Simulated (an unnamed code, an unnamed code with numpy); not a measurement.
# Electron–phonon renormalisation of the gap of FeS2 (Marcasite), part 2 of 3

How does the gap of FeS2 (Marcasite) change when the atoms vibrate? The cell was relaxed beforehand at this level; its volume lies 5.5 % under that of the starting entry.

unnamed code; DFT LDA, scalar-relativistic, plane waves, PAW.

So far. Step 8 (Displaced supercell, sign -1): The run ends at a pressure of 0.95 GPa.

The database entry behind the starting cell differs from later determinations by our own check (an axis about 0.6 % short against later determinations), so it need not match the best structure at ambient conditions.

**10. Phonons, k-mesh 6×6×9, q mesh 2×2×3**

This step: DFT LDA, scalar-relativistic, plane waves, PAW (unnamed code).

System of this step: FeS2 (Marcasite). It takes space group Pnnm (No. 58, orthorhombic). The conventional cell has a = 4.335 Å, b = 5.294 Å, c = 3.320 Å, α = 90.00°, β = 90.00°, γ = 90.00°. Nearest to Fe lie 6 S at 2.17 to 2.19 Å. Nearest to S lie 3 Fe at 2.17 to 2.19 Å and 1 S at 2.24 Å. Farther neighbours and most contacts between anions are not listed.

File input.yaml:

```yaml
crystal:
  lattice:
    - [4.3345402611, 0.0, 0.0]
    - [0.0, 5.2942397825, 0.0]
    - [0.0, 0.0, 3.3196632678]
  atoms:
    - { symbol: Fe, position: [0.0, 0.0, 0.0] }
    - { symbol: Fe, position: [0.5, 0.5, 0.5] }
    - { symbol: S, position: [0.2077948612, 0.3739180694, 0.0] }
    - { symbol: S, position: [0.2922051388, 0.8739180694, 0.5] }
    - { symbol: S, position: [0.7922051388, 0.6260819306, 0.0] }
    - { symbol: S, position: [0.7077948612, 0.1260819306, 0.5] }
kpoints:
  mp_grid: { grid: [6, 6, 9] }
hamiltonian:
  xc: lda
scf:
  occupations: { method: fixed }
output:
  eigenvalues: true
phonons:
  method: dfpt
  qmesh: [2, 2, 3]
  temperatures: { t_max: 1000, t_step: 50 }
  qpath:
    path:
      - [[0.0, 0.0, 0.0], [0.0, 0.0, 0.5], [0.5, 0.0, 0.5], [0.5, 0.0, 0.0], [0.0, 0.0, 0.0], [0.0, 0.5, 0.0], [0.0, 0.5, 0.5], [0.5, 0.5, 0.5], [0.5, 0.5, 0.0], [0.0, 0.5, 0.0]]
      - [[0.5, 0.0, 0.0], [0.5, 0.5, 0.0]]
      - [[0.0, 0.5, 0.5], [0.0, 0.0, 0.5]]
    npoints: 10
```

Started as:

```
> dft run input.yaml --threads 16 --pin off --max-ram 61440MiB --backend cuda --events-out ev --progress --plain --runs-dir out
```

It took 14 s on 1 × NVIDIA GB200 with 16 threads of Arm Neoverse V2, shared host; peak memory 3.1 GiB.

LO-TO term included. The phonon branches at the labelled points (cm⁻¹):

```csv
point,branch 1,branch 2,branch 3,branch 4,branch 15,branch 16,branch 17,branch 18
Γ,0,0,0,215,410,424,477,497
halfway,116,146,197,282,413,416,465,478
X,232,232,265,265,411,411,449,449
halfway,230,230,248,248,406,406,446,446
S,211,211,242,242,414,414,442,442
halfway,202,202,224,224,420,420,458,458
Y,178,178,197,197,435,435,463,463
halfway,103,108,148,209,427,428,448,485
Γ,0,0,0,215,424,431,454,497
halfway,70,90,146,192,413,423,490,494
Z,137,137,166,166,416,416,487,487
halfway,195,195,224,224,418,418,464,464
U,253,253,280,280,417,417,421,421
halfway,256,256,271,271,415,415,444,444
R,241,241,281,281,406,406,458,458
halfway,230,230,248,248,429,429,456,456
T,183,183,228,228,439,439,458,458
halfway,160,160,194,194,431,431,474,474
Z,137,137,166,166,416,416,487,487
jump to Y,178,178,197,197,435,435,463,463
halfway,180,180,214,214,440,440,460,460
T,183,183,228,228,439,439,458,458
jump to U,253,253,280,280,417,417,421,421
halfway,246,246,272,272,414,414,438,438
X,232,232,265,265,411,411,449,449
```

The highest branch reaches 497 cm⁻¹ on this path, at Γ. No branch goes imaginary on this path.

**11. Reference at rest, 72 atoms**

System of this step: FeS2 (Marcasite). The cell holds 72 atoms: 24 Fe and 48 S. Its edges and angles: a = 8.669 Å, b = 10.588 Å, c = 9.959 Å, α = 90.0°, β = 90.0°, γ = 90.0°. It derives from FeS2, repeated 2×2×3.

File input.yaml:

```yaml
crystal:
  lattice:
    - [8.6690805222, 0.0, 0.0]
    - [0.0, 10.588479565, 0.0]
    - [0.0, 0.0, 9.9589898034]
  atoms:
    - { symbol: Fe, position: [0.0, 0.0, 0.0] }
    - { symbol: Fe, position: [0.5, 0.0, 0.0] }
    - { symbol: Fe, position: [0.0, 0.5, 0.0] }
    - { symbol: Fe, position: [0.5, 0.5, 0.0] }
    - { symbol: Fe, position: [0.0, 0.0, 0.3333333333] }
    - { symbol: Fe, position: [0.5, 0.0, 0.3333333333] }
    - { symbol: Fe, position: [0.0, 0.5, 0.3333333333] }
    - { symbol: Fe, position: [0.5, 0.5, 0.3333333333] }
[... 60 atom lines left out ...]
    - { symbol: S, position: [0.3538974306, 0.0630409653, 0.8333333333] }
    - { symbol: S, position: [0.8538974306, 0.0630409653, 0.8333333333] }
    - { symbol: S, position: [0.3538974306, 0.5630409653, 0.8333333333] }
    - { symbol: S, position: [0.8538974306, 0.5630409653, 0.8333333333] }
kpoints:
  mp_grid: { grid: [2, 2, 2] }
hamiltonian:
  xc: lda
scf:
  occupations: { method: gaussian, width: 0.01 }
  n_extra_bands: 18
output:
  stress: true
  eigenvalues: true
  eigenstates: { kpoints: [[0.204739578, 1.0, 1.0], [0.0, 0.0, 0.5]] }
```

Wall time 2.5 s (1 × NVIDIA GB200 with 16 threads); peak memory 1.5 GiB; 7.4 s of CPU time.

From the run's Fermi level; bands 1 to 336 are filled. Levels at the listed points:

| k1 | k2 | k3 | band 334 (eV) | band 335 (eV) | band 336 (eV) | band 337 (eV) | band 338 (eV) | band 339 (eV) |
| --- | --- | --- | --- | --- | --- | --- | --- | --- |
| 0.2047 | 1 | 1 | -0.6006 | -0.6006 | -0.4094 | 0.7192 | 0.7192 | 0.7192 |
| 0 | 0 | 0.5 | -0.5498 | -0.5498 | -0.5498 | 0.4885 | 0.4885 | 0.6321 |

The run ends at a pressure of 0.00 GPa.

**12. The gap's renormalisation, supercell 2×2×3, supercell k mesh 2×2×2**

This step: DFT LDA, scalar-relativistic, plane waves, PAW (unnamed code with numpy post-processing).

Fixed cell; edges from the mean electrostatic potential; means over the degenerate sets; no Froehlich term for waves longer than the supercell. Renormalisation, by row:

```
T (K)  pairs of lines  gap shift (meV)  standard error (meV)  valence edge (meV)  conduction edge (meV)  potential energy (meV/atom)  harmonic value (meV/atom)  pressure change (GPa)
    0               3            -89.9                  14.3                60.7                  -29.2                        31.48                      31.44                   0.94
  300               3           -127.5                  19.5                84.7                  -42.7                        46.91                      46.89                   1.36
  600               3           -208.4                  28.6                 135                  -73.4                           81                      80.98                   2.32
```

**13. Phonons, k-mesh 6×6×8, q mesh 3×2×4**

This step: DFT LDA, scalar-relativistic, plane waves, PAW (unnamed code).

System of this step: FeS2 (Marcasite). The structure is orthorhombic, space group Pnnm (No. 58). Conventional cell: a = 4.335 Å, b = 5.294 Å, c = 3.320 Å, α = 90.00°, β = 90.00°, γ = 90.00°. Nearest to Fe lie 6 S at 2.17 to 2.19 Å. S has 3 Fe at 2.17 to 2.19 Å and 1 S at 2.24 Å nearest. Farther neighbours and most contacts between anions are not listed.

File input.yaml:

```yaml
crystal:
  lattice:
    - [4.3345402611, 0.0, 0.0]
    - [0.0, 5.2942397825, 0.0]
    - [0.0, 0.0, 3.3196632678]
  atoms:
    - { symbol: Fe, position: [0.0, 0.0, 0.0] }
    - { symbol: Fe, position: [0.5, 0.5, 0.5] }
    - { symbol: S, position: [0.2077948612, 0.3739180694, 0.0] }
    - { symbol: S, position: [0.2922051388, 0.8739180694, 0.5] }
    - { symbol: S, position: [0.7922051388, 0.6260819306, 0.0] }
    - { symbol: S, position: [0.7077948612, 0.1260819306, 0.5] }
kpoints:
  mp_grid: { grid: [6, 6, 8] }
hamiltonian:
  xc: lda
scf:
  occupations: { method: fixed }
output:
  eigenvalues: true
phonons:
  method: dfpt
  qmesh: [3, 2, 4]
  temperatures: { t_max: 1000, t_step: 50 }
  qpath:
    path:
      - [[0.0, 0.0, 0.0], [0.0, 0.0, 0.5], [0.5, 0.0, 0.5], [0.5, 0.0, 0.0], [0.0, 0.0, 0.0], [0.0, 0.5, 0.0], [0.0, 0.5, 0.5], [0.5, 0.5, 0.5], [0.5, 0.5, 0.0], [0.0, 0.5, 0.0]]
      - [[0.5, 0.0, 0.0], [0.5, 0.5, 0.0]]
      - [[0.0, 0.5, 0.5], [0.0, 0.0, 0.5]]
    npoints: 10
```

It took 22 s on 1 × NVIDIA GB200 with 16 threads; peak memory 3 GiB.

LO-TO term included. The phonon branches at the labelled points (cm⁻¹):

| point | branch 1 | branch 2 | branch 3 | branch 4 | branch 15 | branch 16 | branch 17 | branch 18 |
| --- | --- | --- | --- | --- | --- | --- | --- | --- |
| Γ | 0 | 0 | 0 | 215 | 410 | 424 | 477 | 497 |
| halfway | 117 | 145 | 197 | 283 | 414 | 416 | 465 | 477 |
| X | 231 | 231 | 265 | 265 | 410 | 410 | 450 | 450 |
| halfway | 228 | 228 | 248 | 248 | 405 | 405 | 448 | 448 |
| S | 210 | 210 | 244 | 244 | 414 | 414 | 440 | 440 |
| halfway | 203 | 203 | 224 | 224 | 420 | 420 | 460 | 460 |
| Y | 178 | 178 | 197 | 197 | 435 | 435 | 463 | 463 |
| halfway | 104 | 107 | 148 | 207 | 427 | 428 | 448 | 484 |
| Γ | 0 | 0 | 0 | 215 | 424 | 431 | 454 | 497 |
| halfway | 70 | 90 | 146 | 192 | 413 | 423 | 490 | 494 |
| Z | 137 | 137 | 166 | 166 | 416 | 416 | 487 | 487 |
| halfway | 195 | 195 | 225 | 225 | 418 | 418 | 464 | 464 |
| U | 254 | 254 | 277 | 277 | 418 | 418 | 423 | 423 |
| halfway | 253 | 253 | 271 | 271 | 416 | 416 | 442 | 442 |
| R | 238 | 238 | 282 | 282 | 407 | 407 | 457 | 457 |
| halfway | 232 | 232 | 247 | 247 | 429 | 429 | 457 | 457 |
| T | 183 | 183 | 228 | 228 | 439 | 439 | 460 | 460 |
| halfway | 160 | 160 | 188 | 188 | 430 | 430 | 474 | 474 |
| Z | 137 | 137 | 166 | 166 | 416 | 416 | 487 | 487 |
| jump to Y | 178 | 178 | 197 | 197 | 435 | 435 | 463 | 463 |
| halfway | 180 | 180 | 215 | 215 | 440 | 440 | 460 | 460 |
| T | 183 | 183 | 228 | 228 | 439 | 439 | 460 | 460 |
| jump to U | 254 | 254 | 277 | 277 | 418 | 418 | 423 | 423 |
| halfway | 245 | 245 | 271 | 271 | 414 | 414 | 439 | 439 |
| X | 231 | 231 | 265 | 265 | 410 | 410 | 450 | 450 |

The highest branch reaches 497 cm⁻¹ on this path, at Γ. No branch goes imaginary on this path.

**14. Reference at rest, 144 atoms**

System of this step: FeS2 (Marcasite). The cell holds 144 atoms: 48 Fe and 96 S. Its edges and angles: a = 13.004 Å, b = 10.588 Å, c = 13.279 Å, α = 90.0°, β = 90.0°, γ = 90.0°. It derives from FeS2, repeated 3×2×4.

File input.yaml:

```yaml
crystal:
  lattice:
    - [13.0036207833, 0.0, 0.0]
    - [0.0, 10.588479565, 0.0]
    - [0.0, 0.0, 13.2786530712]
  atoms:
    - { symbol: Fe, position: [0.0, 0.0, 0.0] }
    - { symbol: Fe, position: [0.3333333333, 0.0, 0.0] }
    - { symbol: Fe, position: [0.6666666667, 0.0, 0.0] }
    - { symbol: Fe, position: [0.0, 0.5, 0.0] }
    - { symbol: Fe, position: [0.3333333333, 0.5, 0.0] }
    - { symbol: Fe, position: [0.6666666667, 0.5, 0.0] }
    - { symbol: Fe, position: [0.0, 0.0, 0.25] }
    - { symbol: Fe, position: [0.3333333333, 0.0, 0.25] }
    - { symbol: Fe, position: [0.6666666667, 0.0, 0.25] }
    - { symbol: Fe, position: [0.0, 0.5, 0.25] }
    - { symbol: Fe, position: [0.3333333333, 0.5, 0.25] }
    - { symbol: Fe, position: [0.6666666667, 0.5, 0.25] }
    - { symbol: Fe, position: [0.0, 0.0, 0.5] }
    - { symbol: Fe, position: [0.3333333333, 0.0, 0.5] }
    - { symbol: Fe, position: [0.6666666667, 0.0, 0.5] }
    - { symbol: Fe, position: [0.0, 0.5, 0.5] }
    - { symbol: Fe, position: [0.3333333333, 0.5, 0.5] }
    - { symbol: Fe, position: [0.6666666667, 0.5, 0.5] }
    - { symbol: Fe, position: [0.0, 0.0, 0.75] }
    - { symbol: Fe, position: [0.3333333333, 0.0, 0.75] }
    - { symbol: Fe, position: [0.6666666667, 0.0, 0.75] }
    - { symbol: Fe, position: [0.0, 0.5, 0.75] }
    - { symbol: Fe, position: [0.3333333333, 0.5, 0.75] }
    - { symbol: Fe, position: [0.6666666667, 0.5, 0.75] }
    - { symbol: Fe, position: [0.1666666667, 0.25, 0.125] }
    - { symbol: Fe, position: [0.5, 0.25, 0.125] }
    - { symbol: Fe, position: [0.8333333333, 0.25, 0.125] }
    - { symbol: Fe, position: [0.1666666667, 0.75, 0.125] }
    - { symbol: Fe, position: [0.5, 0.75, 0.125] }
    - { symbol: Fe, position: [0.8333333333, 0.75, 0.125] }
[... 108 atom lines left out ...]
    - { symbol: S, position: [0.2359316204, 0.0630409653, 0.875] }
    - { symbol: S, position: [0.5692649537, 0.0630409653, 0.875] }
    - { symbol: S, position: [0.9025982871, 0.0630409653, 0.875] }
    - { symbol: S, position: [0.2359316204, 0.5630409653, 0.875] }
    - { symbol: S, position: [0.5692649537, 0.5630409653, 0.875] }
    - { symbol: S, position: [0.9025982871, 0.5630409653, 0.875] }
kpoints:
  mp_grid: { grid: [2, 2, 2] }
hamiltonian:
  xc: lda
scf:
  occupations: { method: gaussian, width: 0.01 }
  n_extra_bands: 36
output:
  stress: true
  eigenvalues: true
  eigenstates: { kpoints: [[0.807109367, 1.0, 1.0], [0.0, 0.0, 0.0]] }
```

Elapsed: 8.2 s, on 1 × NVIDIA GB200 with 16 threads; peak memory 2 GiB; 23 s of CPU time.

From the run's Fermi level; bands 1 to 672 are filled. Levels at the listed points:

```csv
k1,k2,k3,band 670 (eV),band 671 (eV),band 672 (eV),band 673 (eV),band 674 (eV),band 675 (eV)
0.8071,1,1,-0.4992,-0.4992,-0.4158,0.5066,0.5066,0.681
0,0,0,-0.5064,-0.506,-0.506,0.4812,0.4812,0.6196
```

The run ends at a pressure of 0.00 GPa.

**15. The gap's renormalisation, supercell 3×2×4, supercell k mesh 2×2×2**

This step: DFT LDA, scalar-relativistic, plane waves, PAW (unnamed code with numpy post-processing).

**16. Another volume, V/V0 0.985**

A slightly different volume, for the modes' and the gap's change with it.

This step: DFT LDA, scalar-relativistic, plane waves, PAW (unnamed code).

System of this step: FeS2 (Marcasite). The structure is orthorhombic, space group Pnnm (No. 58). Conventional cell: a = 4.313 Å, b = 5.268 Å, c = 3.303 Å, α = 90.00°, β = 90.00°, γ = 90.00°. Fe has 6 S at 2.16 to 2.18 Å nearest. S has 3 Fe at 2.16 to 2.18 Å and 1 S at 2.23 Å nearest. Farther neighbours and most contacts between anions are not listed.

File input.yaml:

```yaml
crystal:
  lattice:
    - [4.3127582841, 0.0, 0.0]
    - [0.0, 5.2676351134, 0.0]
    - [0.0, 0.0, 3.3029812613]
  atoms:
    - { symbol: Fe, position: [0.0, 0.0, 0.0] }
    - { symbol: Fe, position: [0.5, 0.5, 0.5] }
    - { symbol: S, position: [0.2077948612, 0.3739180694, 0.0] }
    - { symbol: S, position: [0.2922051388, 0.8739180694, 0.5] }
    - { symbol: S, position: [0.7922051388, 0.6260819306, 0.0] }
    - { symbol: S, position: [0.7077948612, 0.1260819306, 0.5] }
kpoints:
  mp_grid: { grid: [6, 6, 8] }
hamiltonian:
  xc: lda
scf:
  occupations: { method: fixed }
output:
  forces: true
  stress: true
  eigenvalues: true
relax:
  adjacent_minimum: "off"
  f_tol: 0.001
  max_steps: 60
  cell: { stress_tol: 0.01, fix: [volume] }
```

Run time: 4 s. Hardware: 1 × NVIDIA GB200 with 16 threads; peak memory 1.1 GiB; 11 s of CPU time.

Little changed from the start: no atom moved by 0.005 Å and no cell edge by 0.1 %.

Numbers from this step:

* free energy: -12322.8335 eV
* pressure: 2.896 GPa
* energy per atom: -2053.8056 eV
* volume per atom: 12.51 Å³
* gap on the ground-state mesh: 1.013 eV
* direct gap on the ground-state mesh: 1.332 eV

**17. Band edges at this volume, V/V0 0.985**

File input.yaml:

```yaml
crystal:
  lattice:
    - [4.3099802881, 0.0, 0.0]
    - [0.0, 5.269807543, 0.0]
    - [0.0, 0.0, 3.3037476953]
  atoms:
    - { symbol: Fe, position: [0.0, 0.0, 0.0] }
    - { symbol: Fe, position: [0.5, 0.5, 0.5] }
    - { symbol: S, position: [0.207303631, 0.3740061124, 0.0] }
    - { symbol: S, position: [0.292696369, 0.8740061124, 0.5] }
    - { symbol: S, position: [0.792696369, 0.6259938876, 0.0] }
    - { symbol: S, position: [0.707303631, 0.1259938876, 0.5] }
kpoints:
  mp_grid: { grid: [6, 6, 8] }
hamiltonian:
  xc: lda
scf:
  occupations: { method: gaussian, width: 0.01 }
  n_extra_bands: 12
output:
  eigenvalues: true
  eigenstates: { kpoints: [[-0.397630211, 0.0, 0.0], [0.0, 0.5, 0.5]] }
checkpoint:
  read: start.run
  write: ck
  compress: false
  write_wavefunctions: false
  write_every: 100000
```

Elapsed: 2.7 s, on 1 × NVIDIA GB200 with 16 threads; peak memory 1.1 GiB.

From the run's Fermi level; bands 1 to 28 are filled. Levels at the listed points:

```
     k1   k2   k3  band 26 (eV)  band 27 (eV)  band 28 (eV)  band 29 (eV)  band 30 (eV)  band 31 (eV)
-0.3976    0    0        -1.309         -1.04       -0.4266          1.33         1.434         1.472
      0  0.5  0.5        -2.252       -0.9875       -0.9875        0.5064        0.5064         1.922
```

At this level the gap is 1.01 eV on the k-mesh of the self-consistent run, which can miss the band edges.

**18. Phonons, k-mesh 6×6×8, q mesh 3×2×4 (run 2)**

input.yaml, the sections that differ from step 17:

```yaml
scf:
  occupations: { method: fixed }
output:
  eigenvalues: true
phonons:
  method: dfpt
  qmesh: [3, 2, 4]
  temperatures: { t_max: 1000, t_step: 50 }
  qpath:
    path:
      - [[0.0, 0.0, 0.0], [0.0, 0.0, 0.5], [0.5, 0.0, 0.5], [0.5, 0.0, 0.0], [0.0, 0.0, 0.0], [0.0, 0.5, 0.0], [0.0, 0.5, 0.5], [0.5, 0.5, 0.5], [0.5, 0.5, 0.0], [0.0, 0.5, 0.0]]
      - [[0.5, 0.0, 0.0], [0.5, 0.5, 0.0]]
      - [[0.0, 0.5, 0.5], [0.0, 0.0, 0.5]]
    npoints: 10
# crystal, kpoints, hamiltonian: as in step 17
# checkpoint: removed
```

The job ended after 17 s (1 × NVIDIA GB200 with 16 threads; peak memory 3 GiB; 84 s of CPU time).

**19. Another volume, V/V0 1.015**

The cell differs from the one that the last finished run ended in (a 4.310 → 4.356 Å, b 5.270 → 5.321 Å, c 3.304 → 3.336 Å).

File input.yaml:

```yaml
crystal:
  lattice:
    - [4.356105493, 0.0, 0.0]
    - [0.0, 5.3205797175, 0.0]
    - [0.0, 0.0, 3.3361792774]
  atoms:
    - { symbol: Fe, position: [0.0, 0.0, 0.0] }
    - { symbol: Fe, position: [0.5, 0.5, 0.5] }
    - { symbol: S, position: [0.2077948612, 0.3739180694, 0.0] }
    - { symbol: S, position: [0.2922051388, 0.8739180694, 0.5] }
    - { symbol: S, position: [0.7922051388, 0.6260819306, 0.0] }
    - { symbol: S, position: [0.7077948612, 0.1260819306, 0.5] }
kpoints:
  mp_grid: { grid: [6, 6, 8] }
hamiltonian:
  xc: lda
scf:
  occupations: { method: fixed }
output:
  forces: true
  stress: true
  eigenvalues: true
relax:
  adjacent_minimum: "off"
  f_tol: 0.001
  max_steps: 60
  cell: { stress_tol: 0.01, fix: [volume] }
```

Elapsed: 5.1 s, on 1 × NVIDIA GB200 with 16 threads; peak memory 1.2 GiB; 11 s of CPU time.

Little changed from the start: no atom moved by 0.005 Å and no cell edge by 0.1 %.

Numbers from this step:

```
free energy                         : -12322.8340 eV
pressure                            : -2.660 GPa
energy per atom                     : -2053.8057 eV
volume per atom                     : 12.89 Å³
gap on the ground-state mesh        : 0.9139 eV
direct gap on the ground-state mesh : 1.251 eV
```

Between step 16 and this run (V/V0 1.015) the value for the gap on the ground-state mesh moves from 1.01 eV to 0.914 eV.

(Part 2 of 3 ends here.)

[Launcher and loader lines and one remark on files are left out of these logs.]

[Logs are printed without paths, hosts, clocks, repeated set-up lines and the standing remarks that a program may print on its own settings, such as how far it seeks lower states.]

[Hosts, paths, dates, database ids (printed as entryN), source tags and the programs' standing remarks are cut or masked in the printed files.]
